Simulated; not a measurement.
# Angle-resolved view of monolayer T-CdI2, part 2 of 4

Wanted: the bands by layer, the work function or ionisation potential, and valence spectra of monolayer T-CdI2. Spin–orbit coupling is left out of the bands unless a step names it.

DFT, LDA, plane-wave PAW, default files, scalar-relativistic (the session's first sound run).

So far, gap on the k-mesh (eV): step 2 (the crystal that the slab is cut from) 2.21.

### 4. Bands by layer

The main run: bands along the zone's path, the projected DOS and the planar potential.

The input, input.yaml:

```yaml
crystal:
  lattice:
    - [4.2440000002, 0.0, 0.0]
    - [-2.1220000001, 3.6754118138, 0.0]
    - [0.0, 0.0, 18.4185256]
  atoms:
    - { symbol: I, position: [0.3333333333, 0.6666666667, 0.5888002661] }
    - { symbol: Cd, position: [0.0, 0.0, 0.5] }
    - { symbol: I, position: [0.6666666667, 0.3333333333, 0.4111997339] }
kpoints:
  mp_grid: { grid: [6, 6, 1] }
scf:
  occupations: { method: fermi_dirac, width: 0.02 }
  n_extra_bands: 8
hamiltonian:
  xc: lda
  pseudopotentials: { kind: paw }
output:
  forces: true
  write_potential: true
  volumetric_format: []
  efg: { contact_densities: true }
  dos:
    projected: true
    de: 0.05
    e_range: [-30, 12]
    method: { smearing: { sigma: 0.12, scheme: gaussian } }
  eigenstates:
    kpoints:
      - [0.33333333, 0.33333333, 0.0]
      - [0.31666667, 0.31666667, 0.0]
      - [0.3, 0.3, 0.0]
      - [0.28333333, 0.28333333, 0.0]
      - [0.26666667, 0.26666667, 0.0]
      - [0.25, 0.25, 0.0]
      # [... 40 more points ...]
      - [0.36666667, 0.26666667, 0.0]
      - [0.35, 0.3, 0.0]
    e_range: [-8.0, 6.0]
    unfold:
      supercell_matrix: [[1, 0, 0], [0, 1, 0], [0, 0, 1]]
      layers:
        axis: 3
        edges: [0.190026, 0.430399, 0.453599, 0.546401, 0.569601, 0.809974]
```

Command:

```
$ dft run input.yaml --threads 2 --pin off --max-ram 4096MiB --backend cpu --events-out ev --progress --plain --runs-dir out
```

Numbers of over 12 decimals in the logs are rounded to 6 here.

Output:

```text
[...]
Crystal: 3 atoms, lattice volume = 287.300 Å³
Basis set: ecut = 420 eV, 5563 PW (Γ)
Bands: 35, of which v1, the nominal top of the filled ones, is band 27 counted from 1 (26 counted from 0)
Symmetry: 12 space group operations
[...]
k-points: 7 of 36
[...]
SCF iter   1: F=—  HF=-22831.089858 eV  |F-HF|=—  |Δ(HF+E_count)|=         —  Δρ=3.85e-3  dr2=3.19e-2  ethr=1.77e-3  ⟨swp⟩=12.7  Hψ=1405  notcnv=0
[...]
SCF iter   7: F=-22831.081103 eV  HF=-22831.081103 eV  |F-HF|=6.80e-9  |Δ(HF+E_count)|=   1.50e-8  Δρ=2.02e-6  dr2=8.57e-9  ethr=1.85e-10  ⟨swp⟩=11.1  Hψ=1557  notcnv=0
SCF 1 converged in 7 iterations: F = -22831.081103 eV  dr2 = 8.57e-9
[...]
SCF converged after 7 iterations
Free energy (F): -22831.081103 eV
[...]
Internal energy: -22831.081103 eV  (E = F + TS)
E sigma→0 (E₀):  -22831.081103 eV
Fermi energy:    -0.660354 eV
[...]
--- Forces (eV/Å), atoms counted from 1 ---
  atom   1  I      0.00000000     0.00000000     0.08397127
  atom   2  Cd     0.00000000     0.00000000     0.00000000
  atom   3  I     -0.00000000    -0.00000000    -0.08397127
  max |Σ_I F_I| component: 4.63e-18 eV/Å
[...]
atom   1  I  V_zz =   -11.409999   η = 0.0000   by run symmetry: allowed
            electrostatic potential = -8879.234104 V   contact ρ = 1597662.342618 e/Å³
  atom   2  Cd V_zz =    +0.660517   η = 0.0000   by run symmetry: allowed
            electrostatic potential = -7694.911220 V   contact ρ = 1031708.275878 e/Å³
  atom   3  I  V_zz =   -11.409999   η = 0.0000   by run symmetry: allowed
            electrostatic potential = -8879.234104 V   contact ρ = 1597662.342618 e/Å³
--- Band table (eV; the first three rows and the last of 7) ---
  k-point 0: bands = [... 23 lower, -2.2644, -2.2644, -1.9246, -1.9246, 0.9430, 2.3751, 4.2004, 4.2073, ... 4 higher]
  k-point 1: bands = [... 23 lower, -2.6430, -2.6189, -2.5241, -1.9101, 1.4968, 3.0519, 3.8424, 4.3494, ... 4 higher]
  k-point 2: bands = [... 23 lower, -3.3603, -3.1908, -2.3277, -2.0060, 0.9798, 3.2334, 4.3209, 5.0967, ... 4 higher]
  k-point 6: bands = [... 23 lower, -4.3734, -3.9910, -2.4156, -2.4156, 1.3779, 4.4205, 4.4205, 5.8187, ... 4 higher]
```

It took 23 s on 2 threads of Arm Neoverse N1, shared host; peak memory 0.58 GiB.

This step gave:

```
free energy                                    : -22831.0811 eV
Fermi energy                                   : -0.6604 eV
share of occupied states in no projected shell : 0.0098 of the occupied states in the window
```

A(k,E), total over k along the path and E. Zero: valence-band maximum.

Ten even steps from '0' (0.02 eV⁻¹) to '9' (4.26 eV⁻¹), each cell a mean:
```
333334443469997544332333323443
000112355332223321111111121000
000000001221012222222222200000
000000000012221100000000000000
000001111100000111000000000000
222222111222122212221000012222
000000000001110000012222221000
000000000000000000000000000000
000000000000000000000000000000
000000000000000000000000000000
000011111234443222211111110000
443334566678888654444444454444
222334434653335666432211111222
112322344100000133344555543211
544344320000000002221111123445
443321000000000000122211122344
000111222222222222211112211100
222222100000000000122222222222
000000000000000000000000000000
000000000000000000000000000000
000000000000000000000000000000
000000000000000000000000000000
```
Columns: k along the path (Å⁻¹) from 0 to 2.34; rows upwards: E (eV) from -6.45 to 6.33.

A(k,E), top over k along the path and E. Zero: valence-band maximum.

Ten even steps from '_' (0.01 eV⁻¹) to '@' (1.25 eV⁻¹), each cell a mean:
```
----::::--======--==++##%%##**++++==--------------::--==----
______....::--====--::......::--::................::..______
________________..::::______..::::::::::::::::::..__________
____________________..::::::..______________________________
__________..........____________..__________________________
::::::::............::..................____________..::::::
______________________......____________..::::::::....______
____________________________________________________________
____________________________________________________________
____________________________________________________________
________..........::--==++==----::::::::::::........________
======--====++######%%@@@@@@@@##++========++++++++++++======
::::::--==++==--==****==--==++**##**++--::::........::::::::
....::----::--====..__________..------==++++++++++==--::....
++==------==--::__________________::::::..........::--====++
====----::..__________________________::::::......::::--====
__________......::::::::::::::::::............::......______
..............______________________......::................
____________________________________________________________
____________________________________________________________
____________________________________________________________
____________________________________________________________
```
Columns: k along the path (Å⁻¹) from 0 to 2.34; rows upwards: E (eV) from -6.45 to 6.33.

A(k,E), middle over k along the path and E. Zero: valence-band maximum.

Ten even steps from '_' (0.01 eV⁻¹) to '@' (1.15 eV⁻¹), each cell a mean:
```
++++==--======------**@@@@@@**==----::::::::------::==****++
____....::::--==++==--::::::----::................::..______
________________..::::..__....::::::::::::::::::..__________
____________________..::::::..______________________________
............::::::..__________......______________________..
----------::::::::::--::::::----::----::..________..::------
______________________..::..__________..::----------..______
______________________________________________..____________
____________________________________________________________
____________________________________________________________
__________________....::::::....................____________
------::::------======++==++++==----------------------------
....::::::::::::--====::::::--======--::....................
__....::::::::==--..__________..::::::--============--::..__
------======--..__________________..::............::--------
====--::::..________________________..::::::......::::--====
............::----------------------::......................
----------::......________________....::--------------------
..__________________________________________................
____________________________________________________________
____________________________________________________________
____________________________________________________________
```
Columns: k along the path (Å⁻¹) from 0 to 2.34; rows upwards: E (eV) from -6.45 to 6.33.

Peaks of A(k,E) at the labelled points: for each region the eleven nearest the zero at most, each over 6 % of that point's highest, and the highest may be left out; weight and spread sum the levels within three half widths or 0.3 eV, so near peaks share levels. Peaks of the spectral function, the first 40 of 56 rows:

```
point  weight on  E (eV)  A (1/eV)  weight near the peak  rms spread of levels (eV)
    K      total   -3.95     1.677                     1                          0
    K      total   -2.45     3.595                     3                       0.18
    K      total   -0.51     3.252                     2                          0
    K      total    3.29     1.621                     1                          0
    K      total    6.33     3.196                     2                          0
    K        top   -3.95     0.348                 0.203                          0
    K        top   -2.45         1                 0.889                      0.187
    K        top   -2.11     0.771                 0.889                      0.187
    K        top   -0.51      1.02                 0.629                          0
    K        top    3.29     0.436                 0.269                          0
    K        top    6.33     0.818                 0.511                          0
    K     middle   -3.95     0.627                  0.38                          0
    K     middle   -2.47     1.008                 0.701                      0.134
    K     middle   -0.51     0.748                 0.459                          0
    K     middle    3.29     0.586                 0.363                          0
    K     middle    6.33     1.267                 0.794                          0
    Γ      total   -3.31     1.632                     1                          0
    Γ      total   -0.33     4.377                     5                       0.27
    Γ      total   -0.05     4.193                     4                       0.17
    Γ      total    2.85     1.683                     1                          0
    Γ      total    4.29      1.72                     1                          0
    Γ      total    6.13     6.426                     4                      0.009
    Γ        top   -3.31     0.396                 0.241                          0
    Γ        top   -0.33     1.458                 1.641                      0.263
    Γ        top   -0.05     1.404                 1.346                       0.17
    Γ        top    2.85     0.378                 0.222                          0
    Γ        top    4.29      0.45                 0.263                          0
    Γ        top    6.13     1.535                 0.958                      0.011
    Γ     middle   -3.31     0.668                 0.415                          0
    Γ     middle   -0.71     0.531                 0.508                      0.194
    Γ     middle   -0.35     0.629                 0.813                      0.299
    Γ     middle   -0.05     0.633                 0.564                      0.169
    Γ     middle    2.85     0.571                 0.346                          0
    Γ     middle    4.29     0.413                 0.238                          0
    Γ     middle    6.11     1.744                 1.091                      0.004
    M      total   -4.03     1.684                     1                          0
    M      total   -3.03     1.725                     1                          0
    M      total   -1.51     3.304                     2                      0.008
    M      total   -0.27     2.597                     2                      0.106
    M      total    2.49     1.639                     1                          0
```

The DOS has structure finer than the step of the table below, so its rows give means over 0.5 eV, whole bins alone (the curve runs from -14.0 to 7.42 eV). Peaks (eV: height): total -11.48: 11.9, -7.38: 27.5, 6.32: 7.78, 7.02: 8.37; I 5p -2.78: 2.75, -1.98: 4.07, -1.48: 6.09, -0.58: 7.37; Cd 4d -7.38: 26.9; I 5s -11.48: 11.3; Cd 5s -3.98: 1.32, 2.52: 0.356, 3.02: 1.48, 3.42: 1.50.

* holds the states left over by the projection beside any projected weight of its own. The DOS by E, zero at the valence-band maximum; means over each step; values in states/eV/cell:

```
E (eV)    total     I 5p    Cd 4d     I 5s    Cd 5s   Cd 5p*
 -13.0        0        0        0        0        0        0
 -12.5   0.0383   3.4e-4        0   0.0315  0.00635        0
 -12.0     1.56   0.0180  0.00731     1.36    0.174  0.00135
 -11.5     6.34   0.0309    0.203     6.01   0.0836   0.0114
 -11.0   0.0646   1.9e-4  0.00259   0.0616   7.4e-5   1.1e-4
 -10.5        0        0        0        0        0        0
 -10.0        0        0        0        0        0        0
  -9.5        0        0        0        0        0        0
  -9.0        0        0        0        0        0        0
  -8.5        0        0        0        0        0        0
  -8.0   0.0618  0.00212   0.0595   1.4e-4   1.4e-5   7.9e-5
  -7.5     14.9    0.308     14.5    0.100  0.00806   0.0136
  -7.0     5.00   0.0752     4.82   0.0996  0.00434  0.00342
  -6.5   3.0e-5        0   2.8e-5        0        0        0
  -6.0        0        0        0        0        0        0
  -5.5        0        0        0        0        0        0
  -5.0        0        0        0        0        0        0
  -4.5  0.00969  0.00568   2.4e-4   1.6e-4  0.00356   5.4e-5
  -4.0     2.02     1.17   0.0307   0.0470    0.762   0.0129
  -3.5     1.82     1.08   0.0215    0.133    0.562   0.0160
  -3.0     1.15     1.05  0.00816   0.0193   0.0411   0.0357
  -2.5     1.82     1.72   0.0231  0.00979   2.0e-4   0.0649
  -2.0     2.66     2.50   0.0286  0.00494   0.0147    0.106
  -1.5     3.81     3.63   0.0264  0.00871   0.0127    0.135
  -1.0     1.74     1.66   0.0180  0.00286  0.00355   0.0509
  -0.5     6.32     6.09    0.149  0.00499  0.00939   0.0650
   0.0     2.64     2.56   0.0767   2.3e-4   3.3e-4  0.00869
   0.5  0.00641  0.00620   1.9e-4        0        0   1.8e-5
   1.0        0        0        0        0        0        0
   1.5        0        0        0        0        0        0
   2.0  0.00551  0.00196        0   4.9e-5  0.00296   5.3e-4
   2.5    0.413    0.145   8.5e-4  0.00577    0.217   0.0445
   3.0     2.11    0.797  0.00231   0.0295     1.04    0.232
   3.5     1.47    0.567  0.00118   0.0477    0.728    0.131
   4.0   0.0421   5.1e-4        0   1.4e-4   5.3e-4   0.0410
   4.5   0.0886   4.0e-4        0   2.5e-4   3.6e-4   0.0876
   5.0     1.53   0.0378   1.2e-4  0.00545   0.0456     1.44
   5.5    0.992   0.0280   1.5e-4  0.00137   0.0136    0.948
   6.0     4.11    0.105   6.5e-4  0.00466   0.0545     3.94
   6.5     4.75   0.0941   9.3e-4  0.00141  0.00719     4.65
   7.0     5.74    0.105   1.0e-3  0.00159   0.0226     5.61
```

Sums over each group's atoms; a table of it gives point samples, which can step over narrow peaks. The DOS of the group by E, zero at the valence-band maximum; values in states/eV:

```
E (eV)  layer 2: Cd 4d  layer 1: I 5p  layer 3: I 5p  layer 1: I 5s  layer 3: I 5s  layer 2: Cd 5s
   -13               0              0              0              0              0               0
   -12         0.00356        0.00853        0.00853          0.626          0.626           0.182
   -11          2.7e-4         9.5e-6         9.5e-6        0.00308        0.00308          3.7e-6
   -10               0              0              0              0              0               0
    -9               0              0              0              0              0               0
    -8          9.3e-4         1.7e-5         1.7e-5              0              0               0
    -7            3.05         0.0259         0.0259         0.0412         0.0412         0.00335
    -6               0              0              0              0              0               0
    -5               0              0              0              0              0               0
    -4          0.0376          0.714          0.714         0.0246         0.0246           0.942
    -3         0.00410          0.396          0.396        0.00486        0.00486          0.0162
    -2          0.0337           1.47           1.47        0.00299        0.00299          0.0174
    -1         0.00759          0.567          0.567         8.3e-4         8.3e-4         0.00110
     0          0.0763           1.24           1.24         6.3e-5         6.3e-5          1.8e-4
     1               0              0              0              0              0               0
     2               0         1.3e-5         1.3e-5              0              0          4.0e-5
     3         0.00274          0.473          0.473         0.0150         0.0150            1.23
     4               0         2.3e-5         2.3e-5         2.2e-5         2.2e-5          1.9e-5
     5          1.4e-4         0.0234         0.0234        0.00331        0.00331          0.0547
     6          4.9e-4         0.0457         0.0457        0.00234        0.00234          0.0567
     7         0.00112         0.0656         0.0656         7.3e-4         7.3e-4          0.0235
```

This run's widths, added to any smearing of the DOS itself: Gaussian 0.15 eV, Lorentzian 0.2 eV plus 0.08 an eV of depth. The intensity by binding energy, zero at the valence-band maximum; values in % of the maximum within 13 eV:

```
binding energy (eV)  21.2 eV  100 eV  1486.7 eV  5950 eV  9251.7 eV
                 -1     2.73    1.18      0.912     2.68       3.02
                  0     51.1    17.6       13.0     44.8       51.1
                  1     41.4    14.1       10.3     36.5       41.8
                  2     46.4    16.0       11.7     41.3       47.4
                  3     23.1    9.26       6.78     23.3       27.1
                  4     17.8    9.40       6.97     23.5       28.4
                  5     3.66    4.11       3.75     5.85       5.79
                  6     5.62    9.57       9.34     10.5       8.66
                  7     35.0    65.2       65.0     65.6       49.7
                  8     17.8    33.2       32.9     34.1       26.5
                  9     3.54    7.57       6.84     9.46       9.33
                 10     1.48    5.85       4.00     10.5       13.4
                 11        -    16.1       8.00     36.1       51.5
                 12        -    19.5       9.21     45.0       64.8
                 13        -    4.81       2.47     10.7       15.1
```

Maxima picked by a test of local sharpness, so broad peaks and shoulders can be missing; peaks within 0.45 eV of a curve's cut are left out. Valence peaks, by row:

```
photon energy (eV)  binding energy (eV)  height (% of the maximum within 13 eV)  main shell  its share (%)
              21.2                 7.35                                    53.8       Cd 4d          94.36
              21.2                 3.75                                   20.93        I 5p          95.76
              21.2                  2.6                                   34.05        I 5p          98.16
              21.2                 1.95                                   47.45        I 5p          98.69
              21.2                 1.45                                    64.1        I 5p          99.04
              21.2               0.5503                                     100        I 5p          98.85
               100                11.55                                   27.43        I 5s          92.52
               100                 7.35                                     100       Cd 4d          97.57
               100                 3.75                                   10.78        I 5p          59.44
               100                 2.65                                   12.28        I 5p          86.92
               100                 1.45                                   21.52        I 5p          94.27
               100               0.5003                                   33.88        I 5p          93.21
              1487                11.55                                   12.93        I 5s           84.7
              1487                 7.35                                     100       Cd 4d          98.67
              1487                  3.8                                   7.806        I 5p          58.45
              1487                 2.65                                   9.013        I 5p          84.81
              1487                 1.45                                   15.65        I 5p          92.87
              1487               0.5003                                   24.86        I 5p             91
              5950                11.55                                    63.3        I 5s           95.8
              5950                 7.35                                     100       Cd 4d          93.87
              5950                 3.75                                   27.53        I 5p          62.47
              5950                 2.65                                   31.26        I 5p          91.65
              5950                 1.95                                   42.18        I 5p          95.27
              5950                 1.45                                   56.37        I 5p          96.63
              5950               0.5503                                   87.48        I 5p          96.96
              9252                11.55                                   91.14        I 5s          97.25
              9252                 7.35                                   74.98       Cd 4d          89.14
              9252                 3.75                                    33.6        I 5p          58.94
              9252                 2.65                                   35.97        I 5p           91.7
              9252                 1.95                                    48.4        I 5p          95.58
              9252                 1.45                                   64.75        I 5p          96.86
              9252               0.5503                                     100        I 5p          97.65
```

(Continued in part 3 of 4.)

[Logs are printed without paths, hosts, clocks, repeated set-up lines and the standing remarks that a program may print on its own settings, such as how far it seeks lower states.]

[Hosts, paths, dates, database ids (printed as entryN), source tags and the programs' standing remarks are cut or masked in the printed files.]

[Maps of the electrostatic potential energy from the program leave out the sawtooth potential of an applied field or a dipole correction, so their vacuum need not be flat; work functions include it.]
